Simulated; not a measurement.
**SiC (Moissanite): the dielectric response by several routes**

Aim: the electronic dielectric constant of SiC (Moissanite) by perturbation theory, a sum over states and the RPA step of G0W0.

Program: an electronic-structure code. Level of theory: linear response on PBE, plane waves, PAW. Results are calculated unless marked as measured.

**The experiments to reproduce.**

- ε∞ 5.84: z component (parallel to c); mid-infrared ellipsometry and optical Hall effect; 1.5 K; bulk crystal (semi-insulating substrate with epitaxial graphene on C-face) (“An integrated mid-infrared, far-infrared and terahertz optical Hall effect instrument”, 2014, arxiv:1401.5372).

- ε∞ 6: x,y component (perpendicular to c); mid-infrared ellipsometry and optical Hall effect; 1.5 K; bulk crystal (semi-insulating substrate with epitaxial graphene on C-face) (“An integrated mid-infrared, far-infrared and terahertz optical Hall effect instrument”, 2014, arxiv:1401.5372).

Most raw output is cut from this account.

### Step 1. The structure

The structure is hexagonal, space group P6_3mc (No. 186). Conventional cell: a = 3.081 Å, b = 3.081 Å, c = 15.125 Å, α = 90.00°, β = 90.00°, γ = 120.00°. Si has 4 C at 1.88 to 1.90 Å nearest. Nearest to Si lie 4 C at 1.89 Å. C has 4 Si at 1.88 to 1.89 Å nearest. Nearest to C lie 4 Si at 1.89 Å. Nearest to C lie 4 Si at 1.89 to 1.90 Å. Farther neighbours are not listed.

As a file:

```cif
data_structure
_symmetry_space_group_name_H-M 'P6_3mc'
_symmetry_Int_Tables_number 186
_cell_length_a 3.0810
_cell_length_b 3.0810
_cell_length_c 15.1248
_cell_angle_alpha 90.000
_cell_angle_beta 90.000
_cell_angle_gamma 120.000
_cell_volume 124.34
loop_
_atom_site_label
_atom_site_type_symbol
_atom_site_symmetry_multiplicity
_atom_site_Wyckoff_symbol
_atom_site_fract_x
_atom_site_fract_y
_atom_site_fract_z
_atom_site_occupancy
Si1 Si 2 a 0.00000 0.00000 0.00000 1
Si2 Si 2 b 0.33333 0.66667 0.16640 1
Si3 Si 2 b 0.66667 0.33333 0.33290 1
C1 C 2 b 0.33333 0.66667 0.04120 1
C2 C 2 b 0.66667 0.33333 0.20800 1
C3 C 2 a 0.00000 0.00000 0.37460 1
```

The cell and positions come from the Crystallography Open Database and are kept as given unless a step says otherwise. The default PAW set here is soft_2. Its files were made with PBE.

### Step 2. Response to a homogeneous field

ε∞ sets how strongly the crystal screens. Perturbation theory gives it with local fields and without a sum over empty bands.

This step: dielectric response by perturbation theory, PBE, plane waves, PAW.

input.yaml

```yaml
crystal:
  lattice:
    - [3.081, 0.0, 0.0]
    - [-1.5405, 2.6682242691, 0.0]
    - [0.0, 0.0, 15.1248]
  atoms:
    - { symbol: Si, position: [0.0, 0.0, 0.0] }
    - { symbol: Si, position: [0.0, 0.0, 0.5] }
    - { symbol: Si, position: [0.3333333333, 0.6666666667, 0.1664] }
    - { symbol: Si, position: [0.6666666667, 0.3333333333, 0.6664] }
    - { symbol: Si, position: [0.6666666667, 0.3333333333, 0.3329] }
    - { symbol: Si, position: [0.3333333333, 0.6666666667, 0.8329] }
    - { symbol: C, position: [0.3333333333, 0.6666666667, 0.0412] }
    - { symbol: C, position: [0.6666666667, 0.3333333333, 0.5412] }
    - { symbol: C, position: [0.6666666667, 0.3333333333, 0.208] }
    - { symbol: C, position: [0.3333333333, 0.6666666667, 0.708] }
    - { symbol: C, position: [0.0, 0.0, 0.3746] }
    - { symbol: C, position: [0.0, 0.0, 0.8746] }
kpoints:
  mp_grid: { grid: [9, 9, 2] }
hamiltonian:
  xc: pbe
scf:
  occupations: { method: fixed }
dielectric: {}
```

Started as:

```sh
$ dft run input.yaml --threads 3 --pin off --max-ram 92160MiB --backend cuda --events-out ev --progress --plain --runs-dir out --devices 1 --max-vram 13GiB  # rebuilt from the run's record
```

The job ended after 31 s (1 × NVIDIA H100 80GB HBM3 (shared by 6 runs) with 3 threads of AMD EPYC 7R13 (Zen 3), shared host; peak memory 1.8 GiB).

This step gave:

```yaml
stated_error_of_eps_infinity: 0.047
```

One over ε∞ averages 0.14, under the quarter of exact exchange in PBE0, which by this rule of thumb may open the gap too far.

High-frequency dielectric tensor:

```
7.00 0.00 0.00
0.00 7.00 0.00
0.00 0.00 7.25
```

Born effective charge (e), principal values of the symmetric part by kind of site:

```csv
atom,atoms with these values,low,middle,high,mean
Si1,2,2.62,2.69,2.69,2.67
Si3,2,2.72,2.72,2.78,2.74
Si5,2,2.69,2.69,2.88,2.75
C7,2,-2.81,-2.68,-2.68,-2.73
C9,2,-2.76,-2.70,-2.70,-2.72
C11,2,-2.71,-2.71,-2.71,-2.71
```

In full for Si3:

```
2.72 0.00 0.00
0.00 2.72 0.00
0.00 0.00 2.78
```

### Step 3. Independent-particle spectrum

The independent-particle spectrum shows where the oscillator strength lies, before excitons and local fields.

This step: independent-particle optics on PBE, plane waves, PAW.

Edit input.yaml of step 2 so:

```diff
@@ -19,3 +19,3 @@
 kpoints:
-  mp_grid: { grid: [9, 9, 2] }
+  mp_grid: { grid: [12, 12, 2] }
 hamiltonian:
@@ -24,2 +24,4 @@
   occupations: { method: fixed }
-dielectric: {}
+  n_extra_bands: 85
+output:
+  optics: { e_range: [0, 25], de: 0.1, sigma: 0.2 }
```

It took 48 s on 1 × NVIDIA H100 80GB HBM3 (shared by 6 runs) with 3 threads; peak memory 2.1 GiB; 99 s of CPU time.

This step gave:

- ε∞ without local fields (xx, yy, zz): 7.233, 7.233, 7.478
- electrons in the f-sum (xx, yy, zz): 41.52, 41.52, 41.49
- bands in the explicit sum (the static value is completed to all bands): 109

The sum gives ε∞ = 7.23 and 7.48 without local fields.

Independent particles, no local fields, Gaussian width 0.2 eV. ε₂ against photon energy; read off at these points:

| photon energy (eV) | xx=yy | zz |
| --- | --- | --- |
| 2.0 | 0 | 0 |
| 3.0 | 0.00498 | 0.00112 |
| 4.0 | 0.404 | 2.19 |
| 5.0 | 2.47 | 3.83 |
| 6.0 | 13.3 | 13.4 |
| 7.0 | 19.3 | 15.2 |
| 8.0 | 13.3 | 16.1 |
| 8.2 | 14.2 | 16.7 |
| 9.0 | 9.82 | 8.84 |
| 10.0 | 5.85 | 5.70 |
| 11.0 | 3.62 | 3.36 |
| 12.0 | 2.70 | 2.73 |
| 13.0 | 1.95 | 2.07 |
| 14.0 | 1.48 | 1.31 |
| 15.0 | 1.06 | 1.08 |
| 16.0 | 0.803 | 0.763 |
| 17.0 | 0.568 | 0.555 |
| 18.0 | 0.423 | 0.443 |
| 19.0 | 0.337 | 0.349 |
| 20.0 | 0.235 | 0.263 |
| 21.0 | 0.194 | 0.208 |
| 22.0 | 0.204 | 0.211 |
| 23.0 | 0.231 | 0.220 |
| 24.0 | 0.224 | 0.200 |
| 25.0 | 0.178 | 0.165 |

Independent particles, no local fields, Gaussian width 0.2 eV. Loss function against photon energy; read off at these points:

| photon energy (eV) | xx=yy | zz |
| --- | --- | --- |
| 3.00 | 6.7e-5 | 1.3e-5 |
| 3.50 | 0.00113 | 0.00273 |
| 4.00 | 0.00370 | 0.0165 |
| 4.50 | 0.00564 | 0.0196 |
| 5.00 | 0.0108 | 0.0193 |
| 5.50 | 0.0224 | 0.0275 |
| 6.00 | 0.0323 | 0.0412 |
| 6.50 | 0.0408 | 0.0483 |
| 7.00 | 0.0515 | 0.0573 |
| 7.50 | 0.0764 | 0.0618 |
| 8.00 | 0.0749 | 0.0622 |
| 8.50 | 0.0746 | 0.0607 |
| 9.00 | 0.0826 | 0.0758 |
| 9.50 | 0.0891 | 0.0958 |
| 10.00 | 0.0994 | 0.0999 |
| 10.50 | 0.113 | 0.113 |
| 11.00 | 0.128 | 0.134 |
| 11.50 | 0.152 | 0.167 |
| 12.00 | 0.159 | 0.182 |
| 12.50 | 0.176 | 0.181 |
| 13.00 | 0.198 | 0.186 |
| 13.50 | 0.212 | 0.195 |
| 14.00 | 0.231 | 0.224 |
| 14.50 | 0.244 | 0.265 |
| 15.00 | 0.288 | 0.288 |
| 15.50 | 0.311 | 0.303 |
| 16.00 | 0.334 | 0.331 |
| 16.50 | 0.367 | 0.378 |
| 17.00 | 0.423 | 0.445 |
| 17.50 | 0.494 | 0.527 |
| 18.00 | 0.575 | 0.623 |
| 18.50 | 0.728 | 0.745 |
| 19.00 | 0.826 | 0.904 |
| 19.50 | 1.02 | 1.11 |
| 20.00 | 1.43 | 1.49 |
| 20.50 | 2.09 | 2.03 |
| 21.00 | 3.15 | 2.99 |
| 21.50 | 5.01 | 4.38 |
| 21.70 | 5.25 | 4.62 |
| 21.90 | 5.04 | 4.77 |
| 22.00 | 4.86 | 4.73 |
| 22.50 | 4.11 | 4.46 |
| 23.00 | 3.84 | 4.11 |
| 23.50 | 3.54 | 3.87 |
| 24.00 | 2.88 | 3.25 |
| 24.50 | 2.96 | 2.97 |
| 25.00 | 2.60 | 2.53 |

### Step 4. RPA screening from the G0W0 run

G0W0 replaces the xc potential by the self-energy, built once from these orbitals. Only a window of levels is corrected, while the sums run over the empty bands that the input names.

This step: G0W0 on PBE, plane waves, PAW.

Edit input.yaml of step 3 so:

```diff
@@ -19,3 +19,3 @@
 kpoints:
-  mp_grid: { grid: [12, 12, 2] }
+  mp_grid: { grid: [6, 6, 2] }
 hamiltonian:
@@ -24,4 +24,7 @@
   occupations: { method: fixed }
-  n_extra_bands: 85
-output:
-  optics: { e_range: [0, 25], de: 0.1, sigma: 0.2 }
+gw:
+  n_empty_bands: 571
+  ecut_chi: 160.0
+  qp_bands: [v4, c4]
+  qp_kpoints: band_edges
+  screening: { model: contour_deformation }
```

Elapsed: 74 s, on 1 × NVIDIA H100 80GB HBM3 (shared by 6 runs) with 3 threads; peak memory 2.3 GiB.

Numbers from this step:

* bands summed: 595
* RPA ε∞ on this mesh (eigenvalues): 6.863, 7.028, 7.028
* plane waves in the screening matrix: 589
* G0W0 gap on the mesh: 2.863 eV
* k of the valence top: 0, 0, 0
* k of the conduction bottom: 0, -0.5, 0
* starting gap on the mesh: 2.013 eV
* least direct G0W0 gap on the computed points: 4.053 eV

The gap on the mesh goes from 2.01 eV to 2.86 eV, a correction of +0.85 eV. Between the two edge states, bare exchange in place of the xc potential would open the gap by 6.80 eV, and correlation takes back 5.95 eV.

Mean over the mesh in bins of 0.25 1/Å. Static inverse dielectric function, diagonal against length of q+G:

| length of q+G (Å⁻¹) | static inverse dielectric function, diagonal |
| --- | --- |
| 0.21 | 0.157 |
| 0.49 | 0.197 |
| 0.76 | 0.248 |
| 1.03 | 0.307 |
| 1.26 | 0.365 |
| 1.51 | 0.423 |
| 1.76 | 0.485 |
| 2.01 | 0.542 |
| 2.24 | 0.593 |
| 2.50 | 0.646 |
| 2.77 | 0.696 |
| 3.01 | 0.735 |
| 3.24 | 0.769 |
| 3.50 | 0.802 |
| 3.76 | 0.831 |
| 4.00 | 0.855 |
| 4.25 | 0.877 |
| 4.50 | 0.899 |
| 4.75 | 0.917 |
| 5.00 | 0.933 |
| 5.25 | 0.946 |
| 5.50 | 0.958 |
| 5.76 | 0.967 |
| 6.00 | 0.974 |
| 6.25 | 0.979 |
| 6.43 | 0.983 |

### Step 5. The values together

Times are wall times on 1 × NVIDIA H100 80GB HBM3 (shared by 6 runs) with 3 threads of AMD EPYC 7R13 (Zen 3), shared host, good to a factor of about two.

| method | mesh | ε∞, low | middle | high | mean | time |
| --- | --- | --- | --- | --- | --- | --- |
| perturbation theory (local fields and xc kernel) | 9×9×2 (response on 200 points) | 7.00 | 7.00 | 7.25 | 7.08 | 31 s |
| sum over states (no local fields) | 12×12×2 | 7.23 | 7.23 | 7.48 | 7.31 | 48 s |
| RPA with local fields, on the GW mesh | 6×6×2 | 6.86 | 7.03 | 7.03 | 6.97 | 74 s |

### Step 6. Results

```json
{
 "perturbation theory (local fields and xc kernel)": "7.00, 7.00, 7.25",
 "sum over states (no local fields)": "7.23, 7.23, 7.48",
 "RPA with local fields, on the GW mesh": "6.86, 7.03, 7.03"
}
```

Mean Born effective charge: Si1 2.67, Si3 2.74, Si5 2.75, C7 -2.73, C9 -2.72, C11 -2.71 e. The ε₂ (xx=yy) has its highest peak at 6.9 eV. The loss function (xx=yy) has its highest peak at 21.7 eV. The sum without local fields gives 7.31 in the mean against 7.08 by perturbation theory; local fields lower ε∞ and the xc kernel gives part of it back, though the sum also carries the error of its own mesh. The RPA values on the 6×6×2 mesh average 0.99 times those of perturbation theory (means 6.97 and 7.08). Without the xc kernel RPA should lie a little lower, and the mean does, by little. Against experiment, the principal values 7.00 and 7.25 of the first method stand beside the measured 5.84 (z component (parallel to c), 2014) and 6 (x,y component (perpendicular to c), 2014). PBE usually puts the gap too low, which tends to raise ε∞. Ions are clamped, so the lattice part of the static constant is not in these numbers.

[Paths, hosts, dates, memory and timing lines, banners, echoed tables and standing remarks are left out of the program output.]

[Logs are printed without paths, hosts, clocks, repeated set-up lines and the standing remarks that a program may print on its own settings, such as how far it seeks lower states.]

[Runs of the session that timed out or met a known fault of the program may be left out.]

[Cells called generated may have been cut or substituted from an entry of the Crystallography Open Database or the Materials Project.]

[Hosts, paths, dates, database ids (printed as entryN), source tags and the programs' standing remarks are cut or masked in the printed files.]
